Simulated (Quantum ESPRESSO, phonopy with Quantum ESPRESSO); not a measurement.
# CaF2 (Fm-3m): a volume series of phonon spectra, part 7 of 8

Wanted: mode Grüneisen parameters of CaF2 and a free-energy fit over volumes.

Experimental results on record:
- heat capacity C_P per formula unit 68.7 J/mol/K near room temperature (given in “High-Throughput Prediction of Finite-Temperature Properties using the Quasi-Harmonic Approximation”, 2016, arXiv:1603.06924)

Quantum ESPRESSO 7.5; DFT LDA, scalar-relativistic, plane waves, PseudoDojo norm-conserving pseudopotentials.

So far. Step 12 (Phonons, V/V0 1.015): The time given is that of the 2 pw.x runs on displaced cells behind this step. Step 13 (Ground state at this cell, V/V0 0.985): The run ends at a pressure of 1.58 GPa.

### 14. Born charges and dielectric tensor

In a polar crystal the Born charges and ε∞ give the long-range dipole term that a finite supercell misses. They are those of this k-mesh and were not tested on a denser one; where the gap is small they converge slowly, and the LO modes with them.

The input, ph.in:

```
phonons
&inputph
   prefix = 'x'
   outdir = './tmp'
   fildyn = 'x.dyn'
   tr2_ph = 1.0d-18
   epsil = .true.
/
0.000000000 0.000000000 0.000000000
```

The input, scf.in:

```
&control
   calculation = 'scf'
   prefix = 'x'
   outdir = './tmp'
   pseudo_dir = './pseudo'
   tprnfor = .true.
   tstress = .true.
/
&system
   ibrav = 0
   nat = 3
   ntyp = 2
   ecutwfc = 84.0
   occupations = 'fixed'
   nbnd = 14
/
&electrons
   conv_thr = 1.0d-12
   mixing_beta = 0.7
   electron_maxstep = 100
/
ATOMIC_SPECIES
 Ca     40.0780  Ca.upf
 F      18.9984  F.upf
CELL_PARAMETERS angstrom
     0.000000000    2.646839624    2.646839624
     2.646839624    0.000000000    2.646839624
     2.646839624    2.646839624    0.000000000
ATOMIC_POSITIONS crystal
 Ca     0.000000000   0.000000000   0.000000000
 F      0.250000000   0.250000000   0.250000000
 F      0.750000000   0.750000000   0.750000000
K_POINTS automatic
 8 8 8 0 0 0
```

On the command line:

```sh
OMP_NUM_THREADS=1 mpirun -n 4 ph.x -nk 4 -in ph.in > ph.out
```

Log:

```text
[banner, memory and clock lines left out]
Program PHONON v.7.5

     ./tmp/x.save/

     IMPORTANT: XC functional enforced from input :
     Exchange-correlation= PW
                           (   1   4   0   0   0   0   0)
     Any further DFT definition will be discarded
     Please, verify this is what you really want

     G-vector sticks info

     Reading collected, re-writing distributed wavefunctions in ./tmp/

     Number and degeneracy of irreps per q-point
       N         xq(1)         xq(2)         xq(3)   N irreps
[...]
freq (    1) =      -0.043199 [THz] =      -1.440973 [cm-1]
     freq (    2) =      -0.043199 [THz] =      -1.440973 [cm-1]
     freq (    3) =      -0.043199 [THz] =      -1.440973 [cm-1]
[...]
freq (    8) =      10.435344 [THz] =     348.085610 [cm-1]
     freq (    9) =      10.435344 [THz] =     348.085610 [cm-1]
 **************************************************************************

     Mode symmetry, O_h (m-3m)  point group:

     freq (   1-   3) =         -1.4  [cm-1]   --> T_1u G_15  G_4- I
     freq (   4-   6) =        289.7  [cm-1]   --> T_1u G_15  G_4- I
     freq (   7-   9) =        348.1  [cm-1]   --> T_2g G_25' G_5+ R
```

Run time: 4.2 min. Hardware: 4 MPI ranks of Arm Neoverse V1, shared host.

ε∞:

```
2.38 0.00 0.00
0.00 2.38 0.00
0.00 0.00 2.38
```

The Born charges sum to zero within 4.4e-4 e; the rest is removed before use. Acoustic frequencies in this log differ from zero by the error of the sum rule, which ph.x does not impose.

### 15. Forces on a displaced cell

One atom (for the harmonic constants) or a pair of atoms (for the cubic ones) is moved by a few hundredths of an ångström; the forces on all atoms give a column of force constants. The threshold is tight because the forces are small.

System of this step: CaF2. Symmetry: Imm2, No. 44, orthorhombic system. Conventional cell: a = 7.486 Å, b = 10.587 Å, c = 7.486 Å, α = 90.00°, β = 90.00°, γ = 90.00°. Nearest to Ca lie 8 F at 2.28 to 2.31 Å. Nearest to Ca lie 8 F at 2.29 Å. Nearest to F lie 4 Ca at 2.28 to 2.29 Å. Farther neighbours and most contacts between anions are not listed.

The input, disp-00001.in:

```
&control
   calculation = 'scf'
   prefix = 'x'
   outdir = './tmp'
   pseudo_dir = './pseudo'
   tprnfor = .true.
   disk_io = 'none'
/
&system
   ibrav = 0
   nat = 24
   ntyp = 2
   ecutwfc = 84.0
   occupations = 'fixed'
   nbnd = 98
/
&electrons
   conv_thr = 1.0d-11
   mixing_beta = 0.7
   electron_maxstep = 100
/
ATOMIC_SPECIES
 Ca     40.0780  Ca.upf
 F      18.9984  F.upf
CELL_PARAMETERS angstrom
     0.000000000    5.293679249    5.293679249
     5.293679249    0.000000000    5.293679249
     5.293679249    5.293679249    0.000000000
ATOMIC_POSITIONS crystal
 Ca     0.002671514   0.000000000   0.000000000
 Ca     0.500000000   0.000000000   0.000000000
 Ca     0.000000000   0.500000000   0.000000000
 Ca     0.500000000   0.500000000   0.000000000
 Ca     0.000000000   0.000000000   0.500000000
 Ca     0.500000000   0.000000000   0.500000000
 Ca     0.000000000   0.500000000   0.500000000
 Ca     0.500000000   0.500000000   0.500000000
 F      0.125000000   0.125000000   0.125000000
 F      0.625000000   0.125000000   0.125000000
 F      0.125000000   0.625000000   0.125000000
 F      0.625000000   0.625000000   0.125000000
 F      0.125000000   0.125000000   0.625000000
 F      0.625000000   0.125000000   0.625000000
 F      0.125000000   0.625000000   0.625000000
 F      0.625000000   0.625000000   0.625000000
 F      0.375000000   0.375000000   0.375000000
 F      0.875000000   0.375000000   0.375000000
 F      0.375000000   0.875000000   0.375000000
 F      0.875000000   0.875000000   0.375000000
 F      0.375000000   0.375000000   0.875000000
 F      0.875000000   0.375000000   0.875000000
 F      0.375000000   0.875000000   0.875000000
 F      0.875000000   0.875000000   0.875000000
K_POINTS automatic
 3 3 3 0 0 0
```

On the command line:

```sh
OMP_NUM_THREADS=1 mpirun -n 2 pw.x -nk 2 -in disp-00001.in > disp-00001.out
```

Log:

```text
[banner, memory and clock lines left out]
Program PWSCF v.7.5

     Message from routine setup:
     using ibrav=0 with symmetry is DISCOURAGED, use correct ibrav instead

     G-vector sticks info

     bravais-lattice index     =            0
     lattice parameter (alat)  =      14.1472  a.u.
     unit-cell volume          =    2002.1632 (a.u.)^3
     number of atoms/cell      =           24
     number of atomic types    =            2
     number of electrons       =       192.00
[...]
atom    1 type  1   force =     0.00000000   -0.00525455   -0.00525455
     atom    2 type  1   force =    -0.00000000    0.00167221    0.00167221
     atom    3 type  1   force =     0.00090428   -0.00059511    0.00076773
[...]
atom   23 type  2   force =    -0.00039830    0.00073272    0.00073272
     atom   24 type  2   force =     0.00029532    0.00062922    0.00062922

     Total force =     0.008570     Total SCF correction =     0.000002
     Message from routine punch:
     Nothing written, as per user request (disk_io='none')
[key lines of the parts left out:]
!    total energy              =   -1409.64521874 Ry
convergence has been achieved in  15 iterations
```

The job ended after 9.9 min (2 MPI ranks).

### 16. Lattice dynamics at this volume, V/V0 0.985

This step: DFT LDA, scalar-relativistic, plane waves, PseudoDojo norm-conserving pseudopotentials (phonopy with Quantum ESPRESSO 4.10.0 / 7.5).

Run time: 14 min. Hardware: 4 threads.

No mode is imaginary beyond numerical noise along the path. The highest zone-centre mode (no LO–TO term) moved by +2.5 % for a volume change of -1.5 %.

The time given is that of the 2 pw.x runs on displaced cells behind this step.

### 17. Ground state at this cell, V/V0 1.03

A tight ground state at this cell gives the energy of this member; its pressure is the stress at this cutoff, which can carry an offset from the finite basis.

This step: DFT LDA, scalar-relativistic, plane waves, PseudoDojo norm-conserving pseudopotentials (Quantum ESPRESSO 7.5).

System of this step: CaF2. The structure is cubic, space group Fm-3m (No. 225). The conventional cell has a = 5.373 Å, b = 5.373 Å, c = 5.373 Å, α = 90.00°, β = 90.00°, γ = 90.00°. Nearest to Ca lie 8 F at 2.33 Å. Nearest to F lie 4 Ca at 2.33 Å. Farther neighbours and most contacts between anions are not listed.

scf.in: that of step 14 with these lines changed.

```diff
@@ -25,5 +25,5 @@
 CELL_PARAMETERS angstrom
-     0.000000000    2.646839624    2.646839624
-     2.646839624    0.000000000    2.646839624
-     2.646839624    2.646839624    0.000000000
+     0.000000000    2.686548131    2.686548131
+     2.686548131    0.000000000    2.686548131
+     2.686548131    2.686548131    0.000000000
 ATOMIC_POSITIONS crystal
```

On the command line:

```sh
OMP_NUM_THREADS=1 mpirun -n 4 pw.x -nk 4 -in scf.in > scf.out
```

Log:

```text
[banner, memory and clock lines left out]
Program PWSCF v.7.5

     Message from routine setup:
     using ibrav=0 with symmetry is DISCOURAGED, use correct ibrav instead

     G-vector sticks info

     bravais-lattice index     =            0
     lattice parameter (alat)  =       7.1797  a.u.
     unit-cell volume          =     261.7041 (a.u.)^3
     number of atoms/cell      =            3
     number of atomic types    =            2
     number of electrons       =        24.00
[...]
atom    3 type  2   force =    -0.00000000    0.00000000    0.00000000

     Total force =     0.000000     Total SCF correction =     0.000000

     Computing stress (Cartesian axis) and pressure

          total   stress  (Ry/bohr**3)                   (kbar)     P=      -28.21
[...]
0.00000000  -0.00019178   0.00000000            0.00      -28.21        0.00
  -0.00000000   0.00000000  -0.00019178           -0.00        0.00      -28.21

     XML data file, charge density, pseudopotentials, collected wavefunctions
[key lines of the parts left out:]
!    total energy              =    -176.20512803 Ry
convergence has been achieved in  14 iterations
```

Wall time 13 s (4 MPI ranks); 52 s of CPU time.

The run ends at a pressure of -2.82 GPa.

### 18. Born charges and dielectric tensor

In a polar crystal the Born charges and ε∞ give the long-range dipole term that a finite supercell misses. They are those of this k-mesh and were not tested on a denser one; where the gap is small they converge slowly, and the LO modes with them.

ph.in is that of step 14.

scf.in is that of step 17.

On the command line:

```sh
OMP_NUM_THREADS=1 mpirun -n 4 ph.x -nk 4 -in ph.in > ph.out
```

Log:

```text
[banner, memory and clock lines left out]
Program PHONON v.7.5

     ./tmp/x.save/

     IMPORTANT: XC functional enforced from input :
     Exchange-correlation= PW
                           (   1   4   0   0   0   0   0)
     Any further DFT definition will be discarded
     Please, verify this is what you really want

     G-vector sticks info

     Reading collected, re-writing distributed wavefunctions in ./tmp/

     Number and degeneracy of irreps per q-point
       N         xq(1)         xq(2)         xq(3)   N irreps
[...]
freq (    1) =      -0.079056 [THz] =      -2.637021 [cm-1]
     freq (    2) =      -0.079056 [THz] =      -2.637021 [cm-1]
     freq (    3) =      -0.079056 [THz] =      -2.637021 [cm-1]
[...]
freq (    8) =       9.694390 [THz] =     323.370031 [cm-1]
     freq (    9) =       9.694390 [THz] =     323.370031 [cm-1]
 **************************************************************************

     Mode symmetry, O_h (m-3m)  point group:

     freq (   1-   3) =         -2.6  [cm-1]   --> T_1u G_15  G_4- I
     freq (   4-   6) =        257.7  [cm-1]   --> T_1u G_15  G_4- I
     freq (   7-   9) =        323.4  [cm-1]   --> T_2g G_25' G_5+ R
```

Elapsed: 4.4 min, on 4 MPI ranks; 18 min of CPU time.

ε∞:

```
2.34 0.00 0.00
0.00 2.34 0.00
0.00 0.00 2.34
```

The Born charges sum to zero within 4.5e-4 e; the rest is removed before use. Acoustic frequencies in this log differ from zero by the error of the sum rule, which ph.x does not impose.

### 19. Forces on a displaced cell

One atom (for the harmonic constants) or a pair of atoms (for the cubic ones) is moved by a few hundredths of an ångström; the forces on all atoms give a column of force constants. The threshold is tight because the forces are small.

System of this step: CaF2. The structure is orthorhombic, space group Imm2 (No. 44). Conventional cell: a = 7.599 Å, b = 10.746 Å, c = 7.599 Å, α = 90.00°, β = 90.00°, γ = 90.00°. Nearest to Ca lie 8 F at 2.31 to 2.34 Å. Ca has 8 F at 2.33 Å nearest. Nearest to Ca lie 8 F at 2.33 Å. Nearest to F lie 4 Ca at 2.31 to 2.33 Å. Farther neighbours and most contacts between anions are not listed.

disp-00001.in: that of step 15 with these lines changed.

```diff
@@ -25,7 +25,7 @@
 CELL_PARAMETERS angstrom
-     0.000000000    5.293679249    5.293679249
-     5.293679249    0.000000000    5.293679249
-     5.293679249    5.293679249    0.000000000
+     0.000000000    5.373096263    5.373096263
+     5.373096263    0.000000000    5.373096263
+     5.373096263    5.373096263    0.000000000
 ATOMIC_POSITIONS crystal
- Ca     0.002671514   0.000000000   0.000000000
+ Ca     0.002632027   0.000000000   0.000000000
  Ca     0.500000000   0.000000000   0.000000000
```

On the command line:

```sh
OMP_NUM_THREADS=1 mpirun -n 2 pw.x -nk 2 -in disp-00001.in > disp-00001.out
```

Log:

```text
[banner, memory and clock lines left out]
Program PWSCF v.7.5

     Message from routine setup:
     using ibrav=0 with symmetry is DISCOURAGED, use correct ibrav instead

     G-vector sticks info

     bravais-lattice index     =            0
     lattice parameter (alat)  =      14.3595  a.u.
     unit-cell volume          =    2093.6325 (a.u.)^3
     number of atoms/cell      =           24
     number of atomic types    =            2
     number of electrons       =       192.00
[...]
atom    1 type  1   force =     0.00000000   -0.00446044   -0.00446044
     atom    2 type  1   force =    -0.00000000    0.00159177    0.00159177
     atom    3 type  1   force =     0.00085951   -0.00057314    0.00073200
[...]
atom   23 type  2   force =    -0.00017957    0.00053208    0.00053208
     atom   24 type  2   force =     0.00009391    0.00044255    0.00044255

     Total force =     0.007395     Total SCF correction =     0.000001
     Message from routine punch:
     Nothing written, as per user request (disk_io='none')
[key lines of the parts left out:]
!    total energy              =   -1409.64090514 Ry
convergence has been achieved in  15 iterations
```

Wall time 10 min (2 MPI ranks); 20 min of CPU time.

### 20. Phonons, V/V0 1.03

This step: DFT LDA, scalar-relativistic, plane waves, PseudoDojo norm-conserving pseudopotentials (phonopy with Quantum ESPRESSO 4.10.0 / 7.5).

Run time: 12 min. Hardware: 4 threads.

No mode is imaginary beyond numerical noise along the path. The highest zone-centre mode (no LO–TO term) moved by -4.8 % for a volume change of +3.0 %.

The time given is that of the 2 pw.x runs on displaced cells behind this step.

### 21. Self-consistent run, V/V0 0.97

A tight ground state at this cell gives the energy of this member; its pressure is the stress at this cutoff, which can carry an offset from the finite basis.

This step: DFT LDA, scalar-relativistic, plane waves, PseudoDojo norm-conserving pseudopotentials (Quantum ESPRESSO 7.5).

System of this step: CaF2. It takes space group Fm-3m (No. 225, cubic). The conventional cell has a = 5.267 Å, b = 5.267 Å, c = 5.267 Å, α = 90.00°, β = 90.00°, γ = 90.00°. Nearest to Ca lie 8 F at 2.28 Å. Nearest to F lie 4 Ca at 2.28 Å. Farther neighbours and most contacts between anions are not listed.

scf.in: that of step 18 with these lines changed.

```diff
@@ -25,5 +25,5 @@
 CELL_PARAMETERS angstrom
-     0.000000000    2.686548131    2.686548131
-     2.686548131    0.000000000    2.686548131
-     2.686548131    2.686548131    0.000000000
+     0.000000000    2.633335106    2.633335106
+     2.633335106    0.000000000    2.633335106
+     2.633335106    2.633335106    0.000000000
 ATOMIC_POSITIONS crystal
```

On the command line:

```sh
OMP_NUM_THREADS=1 mpirun -n 4 pw.x -nk 4 -in scf.in > scf.out
```

Log:

```text
[banner, memory and clock lines left out]
Program PWSCF v.7.5

     Message from routine setup:
     using ibrav=0 with symmetry is DISCOURAGED, use correct ibrav instead

     G-vector sticks info

     bravais-lattice index     =            0
     lattice parameter (alat)  =       7.0375  a.u.
     unit-cell volume          =     246.4592 (a.u.)^3
     number of atoms/cell      =            3
     number of atomic types    =            2
     number of electrons       =        24.00
[...]
atom    3 type  2   force =    -0.00000000    0.00000000    0.00000000

     Total force =     0.000000     Total SCF correction =     0.000000

     Computing stress (Cartesian axis) and pressure

          total   stress  (Ry/bohr**3)                   (kbar)     P=       33.11
[...]
0.00000000   0.00022505   0.00000000            0.00       33.11        0.00
  -0.00000000   0.00000000   0.00022505           -0.00        0.00       33.11

     XML data file, charge density, pseudopotentials, collected wavefunctions
[key lines of the parts left out:]
!    total energy              =    -176.20503538 Ry
convergence has been achieved in  12 iterations
```

Elapsed: 12 s, on 4 MPI ranks; 46 s of CPU time.

The run ends at a pressure of 3.31 GPa.

### 22. Zone-centre response

In a polar crystal the Born charges and ε∞ give the long-range dipole term that a finite supercell misses. They are those of this k-mesh and were not tested on a denser one; where the gap is small they converge slowly, and the LO modes with them.

ph.in is that of step 18.

scf.in is that of step 21.

On the command line:

```sh
OMP_NUM_THREADS=1 mpirun -n 4 ph.x -nk 4 -in ph.in > ph.out
```

Log:

```text
[banner, memory and clock lines left out]
Program PHONON v.7.5

     ./tmp/x.save/

     IMPORTANT: XC functional enforced from input :
     Exchange-correlation= PW
                           (   1   4   0   0   0   0   0)
     Any further DFT definition will be discarded
     Please, verify this is what you really want

     G-vector sticks info

     Reading collected, re-writing distributed wavefunctions in ./tmp/

     Number and degeneracy of irreps per q-point
       N         xq(1)         xq(2)         xq(3)   N irreps
[...]
freq (    1) =      -0.053282 [THz] =      -1.777300 [cm-1]
     freq (    2) =      -0.053282 [THz] =      -1.777300 [cm-1]
     freq (    3) =      -0.053282 [THz] =      -1.777300 [cm-1]
[...]
freq (    8) =      10.698164 [THz] =     356.852349 [cm-1]
     freq (    9) =      10.698164 [THz] =     356.852349 [cm-1]
 **************************************************************************

     Mode symmetry, O_h (m-3m)  point group:

     freq (   1-   3) =         -1.8  [cm-1]   --> T_1u G_15  G_4- I
     freq (   4-   6) =        300.8  [cm-1]   --> T_1u G_15  G_4- I
     freq (   7-   9) =        356.9  [cm-1]   --> T_2g G_25' G_5+ R
```

Run time: 4.3 min. Hardware: 4 MPI ranks; 17 min of CPU time.

ε∞:

```
2.39 0.00 0.00
0.00 2.39 0.00
0.00 0.00 2.39
```

The Born charges sum to zero within 4.5e-4 e; the rest is removed before use. Acoustic frequencies in this log differ from zero by the error of the sum rule, which ph.x does not impose.

### 23. A displaced supercell

One atom (for the harmonic constants) or a pair of atoms (for the cubic ones) is moved by a few hundredths of an ångström; the forces on all atoms give a column of force constants. The threshold is tight because the forces are small.

System of this step: CaF2. Symmetry: Imm2, No. 44, orthorhombic system. The conventional cell has a = 7.448 Å, b = 10.533 Å, c = 7.448 Å, α = 90.00°, β = 90.00°, γ = 90.00°. Nearest to Ca lie 8 F at 2.26 to 2.30 Å. Nearest to Ca lie 8 F at 2.28 Å. Nearest to F lie 4 Ca at 2.26 to 2.28 Å. Farther neighbours and most contacts between anions are not listed.

disp-00001.in: that of step 19 with these lines changed.

```diff
@@ -25,7 +25,7 @@
 CELL_PARAMETERS angstrom
-     0.000000000    5.373096263    5.373096263
-     5.373096263    0.000000000    5.373096263
-     5.373096263    5.373096263    0.000000000
+     0.000000000    5.266670211    5.266670211
+     5.266670211    0.000000000    5.266670211
+     5.266670211    5.266670211    0.000000000
 ATOMIC_POSITIONS crystal
- Ca     0.002632027   0.000000000   0.000000000
+ Ca     0.002685214   0.000000000   0.000000000
  Ca     0.500000000   0.000000000   0.000000000
```

On the command line:

```sh
OMP_NUM_THREADS=1 mpirun -n 2 pw.x -nk 2 -in disp-00001.in > disp-00001.out
```

Log:

```text
[banner, memory and clock lines left out]
Program PWSCF v.7.5

     Message from routine setup:
     using ibrav=0 with symmetry is DISCOURAGED, use correct ibrav instead

     G-vector sticks info

     bravais-lattice index     =            0
     lattice parameter (alat)  =      14.0751  a.u.
     unit-cell volume          =    1971.6734 (a.u.)^3
     number of atoms/cell      =           24
     number of atomic types    =            2
     number of electrons       =       192.00
[...]
atom    1 type  1   force =    -0.00000000   -0.00555119   -0.00555119
     atom    2 type  1   force =    -0.00000000    0.00170152    0.00170152
     atom    3 type  1   force =     0.00092082   -0.00060300    0.00078060
[...]
atom   23 type  2   force =    -0.00048108    0.00080820    0.00080820
     atom   24 type  2   force =     0.00037144    0.00069947    0.00069947

     Total force =     0.009019     Total SCF correction =     0.000002
     Message from routine punch:
     Nothing written, as per user request (disk_io='none')
[key lines of the parts left out:]
!    total energy              =   -1409.64013531 Ry
convergence has been achieved in  14 iterations
```

It took 9.3 min on 2 MPI ranks.

### 24. Phonons, V/V0 0.97

This step: DFT LDA, scalar-relativistic, plane waves, PseudoDojo norm-conserving pseudopotentials (phonopy with Quantum ESPRESSO 4.10.0 / 7.5).

The job ended after 11 min (4 threads).

No mode is imaginary beyond numerical noise along the path. The highest zone-centre mode (no LO–TO term) moved by +5.1 % for a volume change of -3.0 %.

The time given is that of the 2 pw.x runs on displaced cells behind this step.

(Continued in part 8 of 8.)

[Logs are printed without paths, hosts, clocks, repeated set-up lines and the standing remarks that a program may print on its own settings, such as how far it seeks lower states.]

[Hosts, paths, dates, database ids (printed as entryN), source tags and the programs' standing remarks are cut or masked in the printed files.]

[A step with changed settings may run another functional than the one named; its input shows which.]

[Of the runs on displaced cells, only some may be shown.]
